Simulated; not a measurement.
# Charge state +2 of Hf_Zn in KZnF3 (Pm-3m)

Aim: the structure, spin and electronic states of Hf_Zn in KZnF3 (Pm-3m) with charge +2. The model is a cell of 40 host atoms with 1 Zn taken out and 1 Hf put in.

Method: plane-wave PAW DFT, PBEsol, r2SCAN and PBE; relaxation and single points of a defect supercell at fixed charge in a uniform background.

Most raw output is cut from this account.

### 1. Set-up

The cell holds 40 atoms: 8 K, 7 Zn, 24 F and 1 Hf. Cell: a = 8.104 Å, b = 8.104 Å, c = 8.104 Å, α = 90.0°, β = 90.0°, γ = 90.0°. It derives from KZnF3 (space group Pm-3m). Nearest the centre at fractional (0.750, 0.250, 0.250): Hf22 at 0.00 Å, F23 at 2.03 Å, F3 at 2.03 Å, F24 at 2.03 Å, F25 at 2.03 Å, F34 at 2.03 Å, F30 at 2.03 Å, K26 at 3.51 Å. The cell carries charge +2.

Coordinates:

```xyz
40
Lattice="8.1038 0.0000 0.0000 0.0000 8.1038 0.0000 0.0000 0.0000 8.1038" Properties=species:S:1:pos:R:3 pbc="T T T"
K     0.0000    0.0000    0.0000
Zn    2.0260    2.0260    2.0260
F     0.0000    2.0260    2.0260
F     2.0260    0.0000    2.0260
F     2.0260    2.0260    0.0000
K     0.0000    0.0000    4.0519
Zn    2.0260    2.0260    6.0779
F     0.0000    2.0260    6.0779
F     2.0260    0.0000    6.0779
F     2.0260    2.0260    4.0519
K     0.0000    4.0519    0.0000
Zn    2.0260    6.0779    2.0260
F     0.0000    6.0779    2.0260
F     2.0260    4.0519    2.0260
F     2.0260    6.0779    0.0000
K     0.0000    4.0519    4.0519
Zn    2.0260    6.0779    6.0779
F     0.0000    6.0779    6.0779
F     2.0260    4.0519    6.0779
F     2.0260    6.0779    4.0519
K     4.0519    0.0000    0.0000
Hf    6.0779    2.0260    2.0260
F     4.0519    2.0260    2.0260
F     6.0779    0.0000    2.0260
F     6.0779    2.0260    0.0000
K     4.0519    0.0000    4.0519
Zn    6.0779    2.0260    6.0779
F     4.0519    2.0260    6.0779
F     6.0779    0.0000    6.0779
F     6.0779    2.0260    4.0519
K     4.0519    4.0519    0.0000
Zn    6.0779    6.0779    2.0260
F     4.0519    6.0779    2.0260
F     6.0779    4.0519    2.0260
F     6.0779    6.0779    0.0000
K     4.0519    4.0519    4.0519
Zn    6.0779    6.0779    6.0779
F     4.0519    6.0779    6.0779
F     6.0779    4.0519    6.0779
F     6.0779    6.0779    4.0519
```

The host's dielectric constants go in as inputs: 2.43 for the electrons alone, 9.94 with the ions, computed on the host (DFPT, PBEsol).

The cell's shortest repeat is 8.1 Å.

### 2. Relaxing the atoms, PBEsol

Each atom starts 0.03 Å or so off its site in a random direction: a symmetric start keeps its symmetry, and would miss off-centre moves and Jahn–Teller distortions. Forces are taken at one point at (¼, ¼, ¼). The cell holds 2 electrons fewer than the neutral one, with a uniform background that keeps it neutral on the whole.

qp2.relax/input.yaml

```yaml
crystal:
  lattice:
    - [4.0519145, 0.0, 0.0]
    - [0.0, 4.0519145, 0.0]
    - [0.0, 0.0, 4.0519145]
  atoms:
    - { symbol: K, position: [0.0, 0.0, 0.0] }
    - { symbol: Zn, position: [0.5, 0.5, 0.5] }
    - { symbol: F, position: [0.0, 0.5, 0.5] }
    - { symbol: F, position: [0.5, 0.0, 0.5] }
    - { symbol: F, position: [0.5, 0.5, 0.0] }
  supercell: [2, 2, 2]
  defects: [{ substitution: { at: 21, symbol: Hf } }]
total_charge: 2
basis:
  ecutwfc: 420
  xc_grid: 2
hamiltonian:
  xc: pbesol
kpoints:
  mp_grid: { grid: [1, 1, 1], shift: [0.25, 0.25, 0.25] }
scf:
  occupations: { method: fixed }
  max_iter: 100
output:
  forces: true
  charged_corrections: { epsilon: 2.43, static_epsilon: 9.94 }
relax:
  f_tol: 0.02
  max_steps: 80
  random_displacement: { amplitude: 0.03, seed: 9066 }
checkpoint:
  write: "../qp2.relax.run"
  compress: false
  write_wavefunctions: true
  write_every: 100000
```

Run with:

```console
$ dft run input.yaml --threads 2 --pin off --max-ram 3768MiB --backend cpu --events-out ev --progress --plain --runs-dir out
```

Elapsed: 1.8 min, on 2 threads of Arm Neoverse V2, shared host; peak memory 0.99 GiB.

Step by step:

| step | energy less that of the first step (eV) | largest force component (eV/Å) |
| --- | --- | --- |
| 1 | 0.0000 | 1.9945 |
| 2 | -1.1547 | 0.6846 |
| 3 | -1.2529 | 0.0363 |
| 4 | -1.2474 | 0.0602 |
| 5 | -1.2536 | 0.0056 |
| 6 | -1.2541 | 0.0235 |
| 7 | -1.2549 | 0.0502 |
| 8 | -1.2440 | 0.3267 |
| 9 | -1.2603 | 0.0564 |
| 10 | -1.2637 | 0.1249 |
| 11 | -1.2653 | 0.2117 |
| 12 | -1.2748 | 0.0126 |
| 13 | -1.2748 | 0.0126 |

Relaxation steps 4, 8 were tried and not accepted.

The atoms that moved most (Å, from the sites as typed, ahead of the random displacement, the mean shift of all atoms taken out):

| atom | dx | dy | dz | length |
| --- | --- | --- | --- | --- |
| F23 | 0.060 | 0.220 | 0.178 | 0.289 |
| F3 | -0.060 | -0.221 | -0.177 | 0.289 |
| F24 | -0.220 | 0.055 | 0.063 | 0.235 |
| F34 | 0.218 | -0.054 | -0.064 | 0.234 |
| K36 | -0.116 | 0.117 | 0.124 | 0.206 |
| K1 | 0.115 | -0.116 | -0.124 | 0.205 |
| F30 | 0.188 | 0.046 | -0.051 | 0.201 |
| F25 | -0.188 | -0.044 | 0.052 | 0.200 |

Final coordinates:

```xyz
40
Lattice="8.1038 0.0000 0.0000 0.0000 8.1038 0.0000 0.0000 0.0000 8.1038" Properties=species:S:1:pos:R:3 pbc="T T T"
K     0.1168   -0.1147   -0.1248
Zn    2.0275    2.0273    2.0250
F    -0.0588    1.8068    1.8481
F     2.1852    0.0303    2.0298
F     2.1610    2.0280    0.0273
K     0.1087   -0.1038    4.1615
Zn    2.0277    2.0274    6.0768
F    -0.0239    2.0300    6.2117
F     2.0274    0.0046    6.0738
F     1.8951    2.0266    4.0228
K     0.1127    4.1685   -0.1111
Zn    2.0273    6.0791    2.0249
F    -0.0257    6.2383    2.0249
F     1.8679    4.0242    2.0200
F     2.0299    6.0791    0.0034
K     0.1049    4.1733    4.1716
Zn    2.0273    6.0793    6.0769
F    -0.0007    6.0792    6.0771
F     2.0277    4.0504    6.0801
F     2.0247    6.0788    4.0467
K     3.9499   -0.1175   -0.1216
Hf    6.0794    2.0278    2.0251
F     4.1135    2.2479    2.2031
F     5.8592    0.0564    2.0884
F     5.8916    1.9835    0.0506
K     3.9420   -0.1139    4.1608
Zn    6.0797    2.0278    6.0769
F     4.0794    2.0261    5.9429
F     6.0823    0.0274    6.0381
F     6.2677    2.0740    3.9996
K     3.9466    4.1586   -0.1120
Zn    6.0792    6.0797    2.0249
F     4.0801    5.9206    2.0257
F     6.2975    3.9994    1.9606
F     6.0777    6.1242    0.0254
K     3.9377    4.1705    4.1753
Zn    6.0794    6.0797    6.0770
F     4.0554    6.0804    6.0772
F     6.0765    4.0286    6.1159
F     6.0809    6.0368    4.0245
```

The largest force component ends at 0.0126 eV/Å, within the tolerance of 0.02 eV/Å. The energy fell by 1.27 eV, counted from the randomly displaced start.

Neighbours of Hf22 at the end:

| atom | distance (Å) |
| --- | --- |
| F25 | 1.984 |
| F30 | 1.984 |
| F24 | 1.985 |
| F34 | 1.985 |
| F3 | 1.986 |
| F23 | 1.986 |
| K31 | 3.695 |
| K6 | 3.696 |
| K11 | 3.703 |
| K26 | 3.704 |
| K21 | 3.707 |
| K16 | 3.707 |
| K1 | 3.714 |
| K36 | 3.715 |

### 3. Single point on the relaxed structure

This run also reports how far each state near the gap is spread.

qp2.point/input.yaml

```yaml
crystal:
  checkpoint: "../qp2.relax.run"
  host: checkpoint
total_charge: 2
basis:
  ecutwfc: 420
  xc_grid: 2
hamiltonian:
  xc: pbesol
kpoints:
  mp_grid: { grid: [1, 1, 1], shift: [0.25, 0.25, 0.25] }
scf:
  occupations: { method: fermi_dirac, width: 0.01 }
  max_iter: 100
output:
  forces: true
  eigenvalues: true
  charged_corrections:
    epsilon: 2.43
    static_epsilon: 9.94
    defect_position: [0.75, 0.25, 0.25]
  eigenstates: { localisation: true }
  populations: true
  band_densities: [{ bands: [v1, v1] }, { bands: [c1, c1] }]
  write_density: true
  write_potential: true
  volumetric_format: npy
checkpoint:
  read: "../qp2.relax.run"
  write: "../qp2.point.run"
  compress: false
  write_wavefunctions: false
  write_every: 100000
```

It took 14 s on 2 threads; peak memory 0.93 GiB.

States next to the filling edge at the first k-point, on the run's own zero (eigenstates.tsv). The participation number counts the atoms that a state is spread over, of 40; bands count from 0.

| spin | band | energy (eV) | occupation | participation | largest share on | share |
| --- | --- | --- | --- | --- | --- | --- |
| both | 168 | 3.445 | 2.00 | 15.8 | Zn12 | 0.12 |
| both | 169 | 3.821 | 2.00 | 18.6 | Zn12 | 0.11 |
| both | 170 | 3.844 | 2.00 | 19.2 | Zn37 | 0.12 |
| both | 171 | 4.459 | 2.00 | 14.2 | Zn37 | 0.13 |
| both | 172 | 4.462 | 2.00 | 14.4 | Zn17 | 0.12 |
| both | 173 | 4.506 | 2.00 | 17.4 | Zn2 | 0.08 |
| both | 174 | 9.355 | 0.00 | 30.6 | Zn12 | 0.06 |
| both | 175 | 9.734 | 0.00 | 2.6 | Hf22 | 0.60 |
| both | 176 | 9.739 | 0.00 | 2.6 | Hf22 | 0.60 |
| both | 177 | 9.748 | 0.00 | 2.6 | Hf22 | 0.60 |
| both | 178 | 10.701 | 0.00 | 20.1 | Zn2 | 0.14 |

Under PBEsol at one point at (¼, ¼, ¼), the highest filled state is spread over 17 of 40 atoms, and the lowest empty one, 4.85 eV above it, is spread over 31 of 40 atoms.

Löwdin populations of the atoms near the centre, and their excess over far atoms of the same element, which can also hold differences between inequivalent host sites (the log counts sites from 0):

| atom | distance from the centre (Å) | electrons | excess |
| --- | --- | --- | --- |
| Hf22 | 0.00 | 24.327 | - |
| F24 | 1.98 | 7.488 | -0.219 |
| F30 | 1.98 | 7.488 | -0.219 |
| F25 | 1.98 | 7.487 | -0.219 |
| F23 | 1.98 | 7.488 | -0.219 |
| F34 | 1.99 | 7.488 | -0.219 |
| F3 | 1.99 | 7.488 | -0.219 |
| K6 | 3.69 | 8.183 | - |

Smooth density of the highest filled band in the ac plane at fractional y = 0.250, through the centre, with atoms of Zn and F and Hf within 0.45 Å of it.

Ten steps, logarithmic in the rise over the least value, from '_' (0.00 Å⁻³) to '@' (0.58 Å⁻³), each cell a mean:
```
........::**%%++::............................
........::==++--::............................
..........::::................................
::--::....====::................____......----
****--::==####==::::==------..--++##**--::++##
##**--::**@@@@**----**####++::==%%@@%%++::++##
--==::..--####==::--****##++::--++##++--..----
..........====....::--::----......____........
..........::::................................
......::--++==::..............................
......::++%%**::..............................
........--##++::..............................
......::==##**::..............................
........::----................................
..........----................................
........::****::..............................
......__::%%%%--__............................
......__::%%%%==__............................
........::++**--..............................
..........::--................................
..........--==--..............................
........::**##++::............................
........::++##==..............................
```
Columns run along a (8.1 Å), rows up along c (8.1 Å). Atoms in or near the plane, at fractional coordinates: Zn at (0.25, 0.25), F at (0.99, 0.23), F at (0.27, 0.00), Zn at (0.25, 0.75), F at (0.00, 0.77), F at (0.23, 0.50), Hf at (0.75, 0.25), F at (0.51, 0.27), F at (0.73, 0.01), Zn at (0.75, 0.75), F at (0.50, 0.73), F at (0.77, 0.49).

Smooth density of the lowest empty band in the ac plane at fractional y = 0.250, through the centre, with atoms of Zn and F and Hf within 0.45 Å of it.

Ten even steps from '_' (-0.018 Å⁻³) to '@' (0.055 Å⁻³), each cell a mean:
```
::::::::::++**--::::::::::::::--****::::::::::
::::::::::::--::::::::::::::::::::::::::::::::
::::::--------------::::::::::------------::::
--::--==++====++==--::::::::--==========--::::
##==--====::::====--::----::--==--::--==--::==
%%==--====____--==--==%%##----==::__::==----##
--::--==++::::====--==**==::--==--::--==--::--
::::--==++========--::--::::--==========--::::
::::--------------::::::::::------------::::::
::::::::::--::::::::::::::::::::::::::::::::::
::::::::--##++::::::::::::::::::::++##--::::::
::::::::==%%**::::::::::::::::::::++++--::::::
::::::::--++--::::::::::::::::::::--::::::::::
::::::::::::::----::::::::::::::::::::::--::::
::::----========--::::::::::::::::::::----::::
::::--====----====::--==--::::::::--::----::::
**--::====....--==::==%%==::::::--++--::::::--
@@==::====....--==::--++--::::::--++--::::::--
--::::--==========--::::::::----::::::::::::::
::::::--========----::::::::----::::::::::::::
::::::----::--::::::::::::::::::::::::::::::::
::::::::::--++--::::::::::::::::::--::::::::::
::::::::::**@@==::::::::::::::--++++::::::::::
```
Columns run along a (8.1 Å), rows up along c (8.1 Å). Atoms in or near the plane, at fractional coordinates: Zn at (0.25, 0.25), F at (0.99, 0.23), F at (0.27, 0.00), Zn at (0.25, 0.75), F at (0.00, 0.77), F at (0.23, 0.50), Hf at (0.75, 0.25), F at (0.51, 0.27), F at (0.73, 0.01), Zn at (0.75, 0.75), F at (0.50, 0.73), F at (0.77, 0.49).

Valence density in the ac plane at fractional y = 0.250, through the centre, with atoms of Zn and F and Hf within 0.45 Å of it. It is the smooth field of the valence electrons, not physical close to the nuclei.

Values in e/Å³, 12 rows by 16 columns, each cell a mean:
```
 0  0  0  2  4  2  0  0  0  0  1  4  3  0  0  0
 1  0  0  0  1  0  0  0  0  0  0  1  1  0  0  1
 8  2  1  8 16  2  0  3  6  1  1  9 16  2  1  6
 3  1  0  5  9  1  0  4  7  1  0  5  8  1  0  2
 0  0  0  1  1  0  0  0  0  0  0  0  1  0  0  0
 0  0  1  6  5  1  0  0  0  0  0  2  7  3  0  0
 0  0  1  4  4  1  0  0  0  0  0  2  6  2  0  0
 0  0  0  1  1  0  0  1  1  0  0  1  2  1  0  0
 4  1  1  9 16  2  0  4  7  2  2 14 20  5  1  3
 5  1  0  5  8  1  0  1  2  1  1 10 14  3  1  4
 0  0  0  1  1  0  0  0  0  0  0  1  1  0  0  0
 0  0  0  3  8  3  0  0  0  0  1  8  5  1  0  0
```
Columns run along a (8.1 Å), rows up along c (8.1 Å). Atoms in or near the plane, at fractional coordinates: Zn at (0.25, 0.25), F at (0.99, 0.23), F at (0.27, 0.00), Zn at (0.25, 0.75), F at (0.00, 0.77), F at (0.23, 0.50), Hf at (0.75, 0.25), F at (0.51, 0.27), F at (0.73, 0.01), Zn at (0.75, 0.75), F at (0.50, 0.73), F at (0.77, 0.49).

(Continued in part 2 of 2.)

[Logs are printed without paths, hosts, clocks, repeated set-up lines and the standing remarks that a program may print on its own settings, such as how far it seeks lower states.]

[Hosts, paths, dates, database ids (printed as entryN), source tags and the programs' standing remarks are cut or masked in the printed files.]

[A defect's name tells the site on which it was built; relaxed atoms can leave that site.]

[For some hosts the program warned that the k-mesh of the response run may be too coarse for force constants and the static dielectric constant; such warnings are not shown here.]
